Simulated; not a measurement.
## C_Al (+1) in a 72-atom cell of AlN (P6_3mc)

One charge state (+1) of a substitutional impurity in AlN (P6_3mc), run in a cell of 72 host atoms with 1 Al taken out and 1 C put in.

Method: plane-wave PAW DFT, r2SCAN; relaxation and single points of a defect supercell at fixed charge in a uniform background.

### 1. The starting structure

The cell holds 72 atoms: 35 Al, 36 N and 1 C. Cell: a = 9.320 Å, b = 9.320 Å, c = 9.956 Å, α = 90.0°, β = 90.0°, γ = 120.0°. It derives from AlN (space group P6_3mc). Nearest the centre at fractional (0.444, 0.556, 0.500): C34 at 0.00 Å, N11 at 1.89 Å, N43 at 1.89 Å, N35 at 1.89 Å, N40 at 1.90 Å, Al9 at 3.07 Å, Al13 at 3.07 Å, Al41 at 3.07 Å. The cell carries charge +1.

Coordinates:

```xyz
72
Lattice="9.3196 0.0000 0.0000 -4.6598 8.0710 0.0000 0.0000 0.0000 9.9565" Properties=species:S:1:pos:R:3 pbc="T T T"
Al    1.5533    0.8968    2.4852
Al    0.0000    1.7936    4.9743
N     1.5533    0.8968    4.3848
N     0.0000    1.7936    1.8957
Al    1.5533    0.8968    7.4634
Al    0.0000    1.7936    9.9525
N     1.5533    0.8968    9.3631
N     0.0000    1.7936    6.8739
Al    0.0000    3.5871    2.4852
Al   -1.5533    4.4839    4.9743
N     0.0000    3.5871    4.3848
N    -1.5533    4.4839    1.8957
Al    0.0000    3.5871    7.4634
Al   -1.5533    4.4839    9.9525
N     0.0000    3.5871    9.3631
N    -1.5533    4.4839    6.8739
Al   -1.5533    6.2774    2.4852
Al   -3.1065    7.1742    4.9743
N    -1.5533    6.2774    4.3848
N    -3.1065    7.1742    1.8957
Al   -1.5533    6.2774    7.4634
Al   -3.1065    7.1742    9.9525
N    -1.5533    6.2774    9.3631
N    -3.1065    7.1742    6.8739
Al    4.6598    0.8968    2.4852
Al    3.1065    1.7936    4.9743
N     4.6598    0.8968    4.3848
N     3.1065    1.7936    1.8957
Al    4.6598    0.8968    7.4634
Al    3.1065    1.7936    9.9525
N     4.6598    0.8968    9.3631
N     3.1065    1.7936    6.8739
Al    3.1065    3.5871    2.4852
C     1.5533    4.4839    4.9743
N     3.1065    3.5871    4.3848
N     1.5533    4.4839    1.8957
Al    3.1065    3.5871    7.4634
Al    1.5533    4.4839    9.9525
N     3.1065    3.5871    9.3631
N     1.5533    4.4839    6.8739
Al    1.5533    6.2774    2.4852
Al    0.0000    7.1742    4.9743
N     1.5533    6.2774    4.3848
N     0.0000    7.1742    1.8957
Al    1.5533    6.2774    7.4634
Al    0.0000    7.1742    9.9525
N     1.5533    6.2774    9.3631
N     0.0000    7.1742    6.8739
Al    7.7663    0.8968    2.4852
Al    6.2130    1.7936    4.9743
N     7.7663    0.8968    4.3848
N     6.2130    1.7936    1.8957
Al    7.7663    0.8968    7.4634
Al    6.2130    1.7936    9.9525
N     7.7663    0.8968    9.3631
N     6.2130    1.7936    6.8739
Al    6.2130    3.5871    2.4852
Al    4.6598    4.4839    4.9743
N     6.2130    3.5871    4.3848
N     4.6598    4.4839    1.8957
Al    6.2130    3.5871    7.4634
Al    4.6598    4.4839    9.9525
N     6.2130    3.5871    9.3631
N     4.6598    4.4839    6.8739
Al    4.6598    6.2774    2.4852
Al    3.1065    7.1742    4.9743
N     4.6598    6.2774    4.3848
N     3.1065    7.1742    1.8957
Al    4.6598    6.2774    7.4634
Al    3.1065    7.1742    9.9525
N     4.6598    6.2774    9.3631
N     3.1065    7.1742    6.8739
```

Known beforehand: the electronic dielectric constant, (4.49, 4.49, 4.72), and the static one, (8.15, 8.15, 9.65), computed on the host (DFPT, PBEsol, on the r2SCAN cell), and a cell off the functional's own equilibrium shifts the ionic part.

The cell's shortest repeat is 9.3 Å.

### 2. Relaxation, r2SCAN

Random displacements of about 0.05 Å break the site symmetry at the start, so that the relaxation can reach a distorted minimum if there is one. Forces are taken at one point at (¼, ¼, ¼). The cell holds 1 electron fewer than the neutral one, with a uniform background that keeps it neutral on the whole.

Input file qp1.relax/input.yaml:

```yaml
crystal:
  lattice:
    - [9.31956554, 9.0e-08, 0.0]
    - [-4.65978284, 8.07098046, 0.0]
    - [0.0, 0.0, 9.95647772]
  atoms:
    - { symbol: Al, position: [0.22222222, 0.11111111, 0.24960167] }
    - { symbol: Al, position: [0.11111111, 0.22222222, 0.49960167] }
    - { symbol: "N", position: [0.22222222, 0.11111111, 0.44039833] }
    - { symbol: "N", position: [0.11111111, 0.22222222, 0.19039833] }
    - { symbol: Al, position: [0.22222222, 0.11111111, 0.74960167] }
    - { symbol: Al, position: [0.11111111, 0.22222222, 0.99960167] }
    - { symbol: "N", position: [0.22222222, 0.11111111, 0.94039833] }
    - { symbol: "N", position: [0.11111111, 0.22222222, 0.69039833] }
    - { symbol: Al, position: [0.22222222, 0.44444444, 0.24960167] }
    - { symbol: Al, position: [0.11111111, 0.55555556, 0.49960167] }
    - { symbol: "N", position: [0.22222222, 0.44444444, 0.44039833] }
    - { symbol: "N", position: [0.11111111, 0.55555556, 0.19039833] }
    - { symbol: Al, position: [0.22222222, 0.44444444, 0.74960167] }
    - { symbol: Al, position: [0.11111111, 0.55555556, 0.99960167] }
    - { symbol: "N", position: [0.22222222, 0.44444444, 0.94039833] }
    - { symbol: "N", position: [0.11111111, 0.55555556, 0.69039833] }
    - { symbol: Al, position: [0.22222222, 0.77777778, 0.24960167] }
    - { symbol: Al, position: [0.11111111, 0.88888889, 0.49960167] }
    - { symbol: "N", position: [0.22222222, 0.77777778, 0.44039833] }
    - { symbol: "N", position: [0.11111111, 0.88888889, 0.19039833] }
    - { symbol: Al, position: [0.22222222, 0.77777778, 0.74960167] }
    - { symbol: Al, position: [0.11111111, 0.88888889, 0.99960167] }
    - { symbol: "N", position: [0.22222222, 0.77777778, 0.94039833] }
    - { symbol: "N", position: [0.11111111, 0.88888889, 0.69039833] }
    - { symbol: Al, position: [0.55555556, 0.11111111, 0.24960167] }
    - { symbol: Al, position: [0.44444444, 0.22222222, 0.49960167] }
    - { symbol: "N", position: [0.55555556, 0.11111111, 0.44039833] }
    - { symbol: "N", position: [0.44444444, 0.22222222, 0.19039833] }
    - { symbol: Al, position: [0.55555556, 0.11111111, 0.74960167] }
    - { symbol: Al, position: [0.44444444, 0.22222222, 0.99960167] }
    - { symbol: "N", position: [0.55555556, 0.11111111, 0.94039833] }
    - { symbol: "N", position: [0.44444444, 0.22222222, 0.69039833] }
    - { symbol: Al, position: [0.55555556, 0.44444444, 0.24960167] }
    - { symbol: C, position: [0.44444444, 0.55555556, 0.49960167] }
    - { symbol: "N", position: [0.55555556, 0.44444444, 0.44039833] }
    - { symbol: "N", position: [0.44444444, 0.55555556, 0.19039833] }
    - { symbol: Al, position: [0.55555556, 0.44444444, 0.74960167] }
    - { symbol: Al, position: [0.44444444, 0.55555556, 0.99960167] }
    - { symbol: "N", position: [0.55555556, 0.44444444, 0.94039833] }
    - { symbol: "N", position: [0.44444444, 0.55555556, 0.69039833] }
    - { symbol: Al, position: [0.55555556, 0.77777778, 0.24960167] }
    - { symbol: Al, position: [0.44444444, 0.88888889, 0.49960167] }
    - { symbol: "N", position: [0.55555556, 0.77777778, 0.44039833] }
    - { symbol: "N", position: [0.44444444, 0.88888889, 0.19039833] }
    - { symbol: Al, position: [0.55555556, 0.77777778, 0.74960167] }
    - { symbol: Al, position: [0.44444444, 0.88888889, 0.99960167] }
    - { symbol: "N", position: [0.55555556, 0.77777778, 0.94039833] }
    - { symbol: "N", position: [0.44444444, 0.88888889, 0.69039833] }
    - { symbol: Al, position: [0.88888889, 0.11111111, 0.24960167] }
    - { symbol: Al, position: [0.77777778, 0.22222222, 0.49960167] }
    - { symbol: "N", position: [0.88888889, 0.11111111, 0.44039833] }
    - { symbol: "N", position: [0.77777778, 0.22222222, 0.19039833] }
    - { symbol: Al, position: [0.88888889, 0.11111111, 0.74960167] }
    - { symbol: Al, position: [0.77777778, 0.22222222, 0.99960167] }
    - { symbol: "N", position: [0.88888889, 0.11111111, 0.94039833] }
    - { symbol: "N", position: [0.77777778, 0.22222222, 0.69039833] }
    - { symbol: Al, position: [0.88888889, 0.44444444, 0.24960167] }
    - { symbol: Al, position: [0.77777778, 0.55555556, 0.49960167] }
    - { symbol: "N", position: [0.88888889, 0.44444444, 0.44039833] }
    - { symbol: "N", position: [0.77777778, 0.55555556, 0.19039833] }
    - { symbol: Al, position: [0.88888889, 0.44444444, 0.74960167] }
    - { symbol: Al, position: [0.77777778, 0.55555556, 0.99960167] }
    - { symbol: "N", position: [0.88888889, 0.44444444, 0.94039833] }
    - { symbol: "N", position: [0.77777778, 0.55555556, 0.69039833] }
    - { symbol: Al, position: [0.88888889, 0.77777778, 0.24960167] }
    - { symbol: Al, position: [0.77777778, 0.88888889, 0.49960167] }
    - { symbol: "N", position: [0.88888889, 0.77777778, 0.44039833] }
    - { symbol: "N", position: [0.77777778, 0.88888889, 0.19039833] }
    - { symbol: Al, position: [0.88888889, 0.77777778, 0.74960167] }
    - { symbol: Al, position: [0.77777778, 0.88888889, 0.99960167] }
    - { symbol: "N", position: [0.88888889, 0.77777778, 0.94039833] }
    - { symbol: "N", position: [0.77777778, 0.88888889, 0.69039833] }
  host:
    repeats: [3, 3, 2]
    atoms:
      - { symbol: Al, position: [0.66666667, 0.33333333, 0.49920333] }
      - { symbol: Al, position: [0.33333333, 0.66666667, 0.99920333] }
      - { symbol: "N", position: [0.66666667, 0.33333333, 0.88079667] }
      - { symbol: "N", position: [0.33333333, 0.66666667, 0.38079667] }
total_charge: 1
basis:
  ecutwfc: 500
  xc_grid: 2
hamiltonian:
  xc: r2scan
  pseudopotentials: { kind: paw, paw: { folder: soft_1 } }
kpoints:
  mp_grid: { grid: [1, 1, 1], shift: [0.25, 0.25, 0.25] }
scf:
  occupations: { method: fixed }
  max_iter: 60
output:
  forces: true
  charged_corrections:
    epsilon: [4.49, 4.49, 4.72]
    static_epsilon: [8.15, 8.15, 9.65]
    defect_position: [0.444444, 0.555556, 0.499602]
relax:
  f_tol: 0.02
  max_steps: 80
  random_displacement: { amplitude: 0.05, seed: 1909 }
checkpoint:
  write: "../qp1.relax.run"
  compress: false
  write_wavefunctions: true
  write_every: 100000
```

Started as:

```sh
$ dft run input.yaml --threads 4 --pin off --max-ram 7536MiB --backend cpu --events-out ev --progress --plain --runs-dir out
```

Numbers of over 12 decimals in the logs are rounded to 6 here.

Log:

```text
[... repeated set-up lines and file paths are left out, and long positions are rounded to six places ...]
Engine: dft, x86_64-unknown-linux-gnu
Pseudopotentials: kind: paw
Pseudopotential: Al, paw, valence charge 3, recommended cutoff 500 eV (meta_gga), soft_1/Al.paw
Pseudopotential: N, paw, valence charge 5, recommended cutoff 500 eV (meta_gga), soft_1/N.paw
Pseudopotential: C, paw, valence charge 4, recommended cutoff 500 eV (meta_gga), soft_1/C.paw
Functional definition: r2SCAN
  parameter k0 = 0.174
  parameter k1 = 0.065
  parameter a1 = 4.9479
  exchange = r2scan_x(k0 = k0, k1 = k1, a1 = a1)
  correlation = r2scan_c
Crystal: 72 atoms, lattice volume = 748.907 Å³
Basis set: ecut = 500 eV, 18913 PW (Γ), exchange–correlation on 144×144×150 points (8 copies of the dense FFT grid, shifted against one another)
Bands: 216, of which v1, the nominal top of the filled ones, is band 144 counted from 1 (143 counted from 0)
Symmetry: 1 space group operations
k-points: 1
Non-local potential: Al, projectors of the file, l = 0: 2, l = 1: 2, l = 2: 1
Non-local potential: N, projectors of the file, l = 0: 2, l = 1: 2, l = 2: 1
Non-local potential: C, projectors of the file, l = 0: 2, l = 1: 2, l = 2: 1
PAW form: soft (Blöchl's): semilocal exchange-correlation on the pseudo side does not see the compensation charge
PAW frozen core: Al, regenerated for the run's functional (the file was generated under x = pbe(κ = 0.804, μ = 0.219515), c = pbe(β = 0.066725))
PAW frozen core: N, regenerated for the run's functional (the file was generated under x = pbe(κ = 0.804, μ = 0.219515), c = pbe(β = 0.066725))
PAW frozen core: C, regenerated for the run's functional (the file was generated under x = pbe(κ = 0.804, μ = 0.219515), c = pbe(β = 0.066725))
PAW one-centre angular grid: Al, 302 points (default); XC on 160 Gauss nodes
PAW one-centre angular grid: N, 302 points (default); XC on 160 Gauss nodes
PAW one-centre angular grid: C, 302 points (default); XC on 219 of its mesh's 2255 points in the sphere
Initial density: superposition of atomic densities (chi_scale 0.1, normalization cell, long waves kept (reshape's long-wave potential 0.19 eV rms))
Initial wavefunctions: pseudopotential atomic-orbital guess
Functional: x = r2scan, c = r2scan; τ floored in thin density (d = 2e-4 eV/Å³)
SCF iter   1: F=—  HF=-33177.329347 eV  |F-HF|=—  |Δ(HF+E_count)|=         —  Δρ=1.40e-1  dr2=1.88e2  dr2_τ=1.99e1  ethr=3.10e-3  ⟨swp⟩=5.0  Hψ=683  notcnv=0  defer=69
preconditioner: auto → Resta (q_TF=auto, 2.327 Å⁻¹)  ε∞=3.3  [insulator: Δε(μ)=4.771 eV  Ē_g=15.183 eV  n_scr=156 (ndim 8)  ℏωp=23.0 eV  f_vac=0.000  ε∞_Penn≈3.3]
SCF iter   2: F=—  HF=-33131.265542 eV  |F-HF|=—  |Δ(HF+E_count)|=    4.61e1  Δρ=4.98e-2  dr2=1.25e1  dr2_τ=4.32e0  ethr=3.10e-3  ⟨swp⟩=4.0  Hψ=377  notcnv=0  defer=70
SCF iter   3: F=—  HF=-33134.810529 eV  |F-HF|=—  |Δ(HF+E_count)|=    3.54e0  Δρ=2.59e-2  dr2=3.35e0  dr2_τ=2.26e-1  ethr=3.10e-3  ⟨swp⟩=2.0  Hψ=336  notcnv=0  defer=68
SCF iter   4: F=—  HF=-33135.295912 eV  |F-HF|=—  |Δ(HF+E_count)|=   4.85e-1  Δρ=1.11e-2  dr2=1.15e0  dr2_τ=1.64e-1  ethr=1.16e-3  ⟨swp⟩=3.0  Hψ=337  notcnv=0  defer=70
SCF iter   5: F=—  HF=-33135.089458 eV  |F-HF|=—  |Δ(HF+E_count)|=   2.06e-1  Δρ=1.72e-3  dr2=1.34e-2  dr2_τ=1.38e-3  ethr=4.01e-4  ⟨swp⟩=3.0  Hψ=261  notcnv=0  defer=70
SCF iter   6: F=—  HF=-33135.091724 eV  |F-HF|=—  |Δ(HF+E_count)|=   2.27e-3  Δρ=4.60e-4  dr2=1.76e-3  dr2_τ=1.49e-4  ethr=4.64e-6  ⟨swp⟩=3.0  Hψ=295  notcnv=0  defer=70
SCF iter   7: F=—  HF=-33135.091280 eV  |F-HF|=—  |Δ(HF+E_count)|=   4.44e-4  Δρ=1.56e-4  dr2=1.98e-4  dr2_τ=1.88e-5  ethr=6.11e-7  ⟨swp⟩=2.0  Hψ=361  notcnv=0  defer=70
SCF iter   8: F=—  HF=-33135.091283 eV  |F-HF|=—  |Δ(HF+E_count)|=   3.00e-6  Δρ=4.99e-5  dr2=1.84e-5  dr2_τ=3.04e-6  ethr=6.89e-8  ⟨swp⟩=2.0  Hψ=292  notcnv=0  defer=70
SCF iter   9: F=-33135.091280 eV  HF=-33135.091281 eV  |F-HF|=4.67e-7  |Δ(HF+E_count)|=   2.62e-6  Δρ=1.45e-5  dr2=1.26e-6  dr2_τ=2.08e-7  ethr=3.47e-9  ⟨swp⟩=3.0  Hψ=508  notcnv=0
SCF 1 converged in 9 iterations: F = -33135.091280 eV  dr2 = 1.26e-6
  greatest PAW one-centre occupation: 0.803 electrons in one spin orbital (limit 2), on the N atom at site 42 (counted from 0), in its partial waves of l = 0
relax step   1: F+E_penalty+E_count = -33135.09128012 eV  Δ(F+E_penalty+E_count) = +0.000e0 eV  max|allowed force component| = 3.737e0 eV/Å  Δτ_max = 0.0000 Å  (9 SCF iters, dr2 threshold 1.00e-5 eV, accepted)
[... the SCF cycles and remarks between the steps are left out from here to the last step ...]
relax step   2: F+E_penalty+E_count = -33138.02677716 eV  Δ(F+E_penalty+E_count) = -2.935e0 eV  max|allowed force component| = 3.059e0 eV/Å  Δτ_max = 0.1763 Å  (6 SCF iters, dr2 threshold 1.00e-4 eV, accepted)
relax step   3: F+E_penalty+E_count = -33139.62144209 eV  Δ(F+E_penalty+E_count) = -1.595e0 eV  max|allowed force component| = 3.733e-1 eV/Å  Δτ_max = 0.1961 Å  (6 SCF iters, dr2 threshold 1.00e-4 eV, accepted)
relax step   4: F+E_penalty+E_count = -33139.70454791 eV  Δ(F+E_penalty+E_count) = -8.311e-2 eV  max|allowed force component| = 5.792e-1 eV/Å  Δτ_max = 0.0421 Å  (6 SCF iters, dr2 threshold 8.71e-6 eV, accepted)
relax step   5: F+E_penalty+E_count = -33139.72460695 eV  Δ(F+E_penalty+E_count) = -2.006e-2 eV  max|allowed force component| = 1.137e-1 eV/Å  Δτ_max = 0.0152 Å  (4 SCF iters, dr2 threshold 2.10e-5 eV, accepted)
relax step   6: F+E_penalty+E_count = -33139.72558184 eV  Δ(F+E_penalty+E_count) = -9.749e-4 eV  max|allowed force component| = 2.784e-2 eV/Å  Δτ_max = 0.0048 Å  (5 SCF iters, dr2 threshold 8.08e-7 eV, accepted)
SCF iter   1: F=—  HF=-33139.726202 eV  |F-HF|=—  |Δ(HF+E_count)|=         —  Δρ=1.24e-4  dr2=1.00e-4  dr2_τ=2.73e-4  ethr=4.11e-7  ⟨swp⟩=4.0  Hψ=420  notcnv=0  defer=70
SCF iter   2: F=—  HF=-33139.726203 eV  |F-HF|=—  |Δ(HF+E_count)|=   1.29e-6  Δρ=6.09e-5  dr2=2.19e-5  dr2_τ=8.54e-7  ethr=3.49e-8  ⟨swp⟩=3.0  Hψ=372  notcnv=0  defer=68
SCF iter   3: F=—  HF=-33139.725678 eV  |F-HF|=—  |Δ(HF+E_count)|=   5.25e-4  Δρ=1.60e-5  dr2=1.45e-6  dr2_τ=2.72e-7  ethr=7.60e-9  ⟨swp⟩=2.0  Hψ=292  notcnv=0  defer=68
SCF iter   4: F=—  HF=-33139.725678 eV  |F-HF|=—  |Δ(HF+E_count)|=   4.55e-8  Δρ=4.96e-6  dr2=1.38e-7  dr2_τ=1.61e-8  ethr=5.02e-10  ⟨swp⟩=2.0  Hψ=292  notcnv=0  defer=68
SCF iter   5: F=-33139.725678 eV  HF=-33139.725678 eV  |F-HF|=4.47e-9  |Δ(HF+E_count)|=   3.65e-8  Δρ=1.58e-6  dr2=1.75e-8  dr2_τ=2.83e-9  ethr=3.47e-11  ⟨swp⟩=4.0  Hψ=541  notcnv=0
SCF 7 converged in 5 iterations: F = -33139.725678 eV  dr2 = 1.75e-8
relax step   7: F+E_penalty+E_count = -33139.72567841 eV  Δ(F+E_penalty+E_count) = -9.657e-5 eV  max|allowed force component| = 6.336e-3 eV/Å  Δτ_max = 0.0018 Å  (5 SCF iters, accepted)
NSCF: frozen V_eff on 1 k-points
the band table was solved once a step of the walk had ended and its energy, with any forces and stress, was formed, with the checks that follow a solve (1208 applications of the Hamiltonian). They found nothing against the state; [...]
iter 1 solved again at ethr=6.08e-12 eV; its pass at ethr=3.10e-3 eV (dr2=1.75e-8 eV) is discarded
SCF iter   1: F=—  HF=-33139.725678 eV  |F-HF|=—  |Δ(HF+E_count)|=         —  Δρ=1.58e-6  dr2=1.75e-8  dr2_τ=2.83e-9  ethr=6.08e-12  ⟨swp⟩=1.0  Hψ=602  notcnv=0
SCF iter   2: F=-33139.725678 eV  HF=-33139.725678 eV  |F-HF|=1.55e-9  |Δ(HF+E_count)|=  1.46e-11  Δρ=6.82e-7  dr2=3.20e-9  dr2_τ=3.84e-10  ethr=6.08e-12  ⟨swp⟩=3.0  Hψ=508  notcnv=0
SCF 8 converged in 2 iterations: F = -33139.725678 eV  dr2 = 3.20e-9
NSCF: frozen V_eff on 1 k-points
the band table was solved once a step of the walk had ended and its energy, with any forces and stress, was formed, with the checks that follow a solve (770 applications of the Hamiltonian). They found nothing against the state; [...]
SCF converged after 2 iterations
Free energy (F): -33139.725678 eV
Harris-Foulkes:  -33139.725678 eV  (|F-HF|=1.55e-9)
Internal energy: -33139.725678 eV  (E = F + TS)
E sigma→0 (E₀):  -33139.725678 eV
Fermi energy:    6.632655 eV
--- Per-component energies (eV) ---
  E_band       = 370.183815
  E_kinetic    = 5694.735669
  E_local      = -7803.650920  (includes V_loc(G=0)·N_el)
  E_nonlocal   = 1576.476710
  E_hartree    = 2903.139743
  E_xc         = -3457.318353
  E_vxc        = -4248.268798  (∫ρ·V_xc dr)
  E_paw        = -21399.473330  (= ΣΔE_a)
  E_vpaw       = -882.928771  (= ΣTr[D̂ρ^β])
  E_aug_tail   = 0.000376  (compensation charges beyond the density's cutoff)
  E_vtau       = 227.539870  (kinetic-family band-sum trace: ∫τ·v_τ [+ j·A + Jᵃ·Aᵃ] dr)
  E_ewald      = -10650.442684
  E_core_change = -3.192890  (= ΣΔE_core)
  E_smearing   = -0.000000  (= −TS)
  E_closure    = 0.000000  (closes the sum)
  E_deformation_potential = 17.072258  (in the stress; not in F)
  Σ components = -33139.725678   (vs F -33139.725678, Δ=0.00e0)
--- Forces (eV/Å), atoms counted from 1 ---
  atom   1  Al    -0.00059172    -0.00178983     0.00144234
  atom   2  Al    -0.00018530     0.00107309     0.00177408
  [... 6 atoms left out ...]
  atom   9  Al    -0.00287097    -0.00164013    -0.00092733
  [... 1 atom left out ...]
  atom  11  N     -0.00215989    -0.00094979     0.00432972
  [... 1 atom left out ...]
  atom  13  Al     0.00132782    -0.00078427    -0.00648756
  [... 20 atoms left out ...]
  atom  34  C     -0.00131215    -0.00239796    -0.00100426
  atom  35  N      0.00098713     0.00066848     0.00303083
  [... 1 atom left out ...]
  atom  37  Al     0.00256529    -0.00317357    -0.00428868
  [... 2 atoms left out ...]
  atom  40  N     -0.00376674    -0.00007303     0.00253976
  atom  41  Al     0.00002942     0.00190750    -0.00166838
  [... 1 atom left out ...]
  atom  43  N      0.00389187    -0.00071851    -0.00023498
  [... 1 atom left out ...]
  atom  45  Al     0.00011948    -0.00004223    -0.00192631
  [... 27 atoms left out ...]
  max |Σ_I F_I| component: 2.93e-2 eV/Å
--- Charged-cell corrections in eV (Makov–Payne, q = +1.000 e, ε = [8.150, 8.150, 9.650]) ---
  F (periodic)     = -33139.725678  (uncorrected; the corrections below are reported, never added to it)
  E_corr1          = +0.262777  (monopole, q²α_M/2ε̄L, of the cell on which ε is isotropic)
  F Makov-Payne    = -33139.462901  (F + E_corr1; no measured alignment; for a localised charge, not one spread in a band: unchecked)
  no potential alignment in this run, which stands beside a crystal: run the host's input off dft write-host-input, and read the two finished runs by dft place-levels (neither reads a slab, a wire or a sheet, whose cell leaves a vacuum)
--- Band table (eV) ---
  k-point 0: bands = ["-10.8859", "-8.6851", "-8.4403", "-8.4005", [... 208 left out ...] "17.6940", "17.7579", "17.7952", "17.8709"]
--- Relaxed structure (7 steps of the walk, 7 accepted, 0 SCFs on fresh bases) ---
  F+E_penalty+E_count = -33139.72567841 eV   max|allowed force component| = 6.336e-3 eV/Å
  atoms:
    - { symbol: Al, position: [0.221583, 0.110868, 0.249636] }
    - { symbol: Al, position: [0.115757, 0.222882, 0.501460] }
    [... 6 atoms left out ...]
    - { symbol: Al, position: [0.228658, 0.447717, 0.251690] }
    [... 1 atom left out ...]
    - { symbol: N, position: [0.257257, 0.462600, 0.449709] }
    [... 1 atom left out ...]
    - { symbol: Al, position: [0.221155, 0.443950, 0.742851] }
    [... 20 atoms left out ...]
    - { symbol: C, position: [0.443923, 0.555387, 0.503182] }
    - { symbol: N, position: [0.537051, 0.462149, 0.449822] }
    [... 1 atom left out ...]
    - { symbol: Al, position: [0.555179, 0.444017, 0.742768] }
    [... 2 atoms left out ...]
    - { symbol: N, position: [0.444036, 0.555206, 0.659783] }
    - { symbol: Al, position: [0.551464, 0.770506, 0.251696] }
    [... 1 atom left out ...]
    - { symbol: N, position: [0.536629, 0.741953, 0.449765] }
    [... 1 atom left out ...]
    - { symbol: Al, position: [0.555264, 0.778049, 0.742831] }
    [... 27 atoms left out ...]
```

Elapsed: 53 s, on 4 threads of Intel Xeon Platinum 8375C at 2.90GHz (Ice Lake), shared host; peak memory 1.7 GiB.

[end of part 1 of 2]

[Logs are printed without paths, hosts, clocks, repeated set-up lines and the standing remarks that a program may print on its own settings, such as how far it seeks lower states.]

[Hosts, paths, dates, database ids (printed as entryN), source tags and the programs' standing remarks are cut or masked in the printed files.]

[A defect's name tells the site on which it was built; relaxed atoms can leave that site.]

[For some hosts the program warned that the k-mesh of the response run may be too coarse for force constants and the static dielectric constant; such warnings are not shown here.]
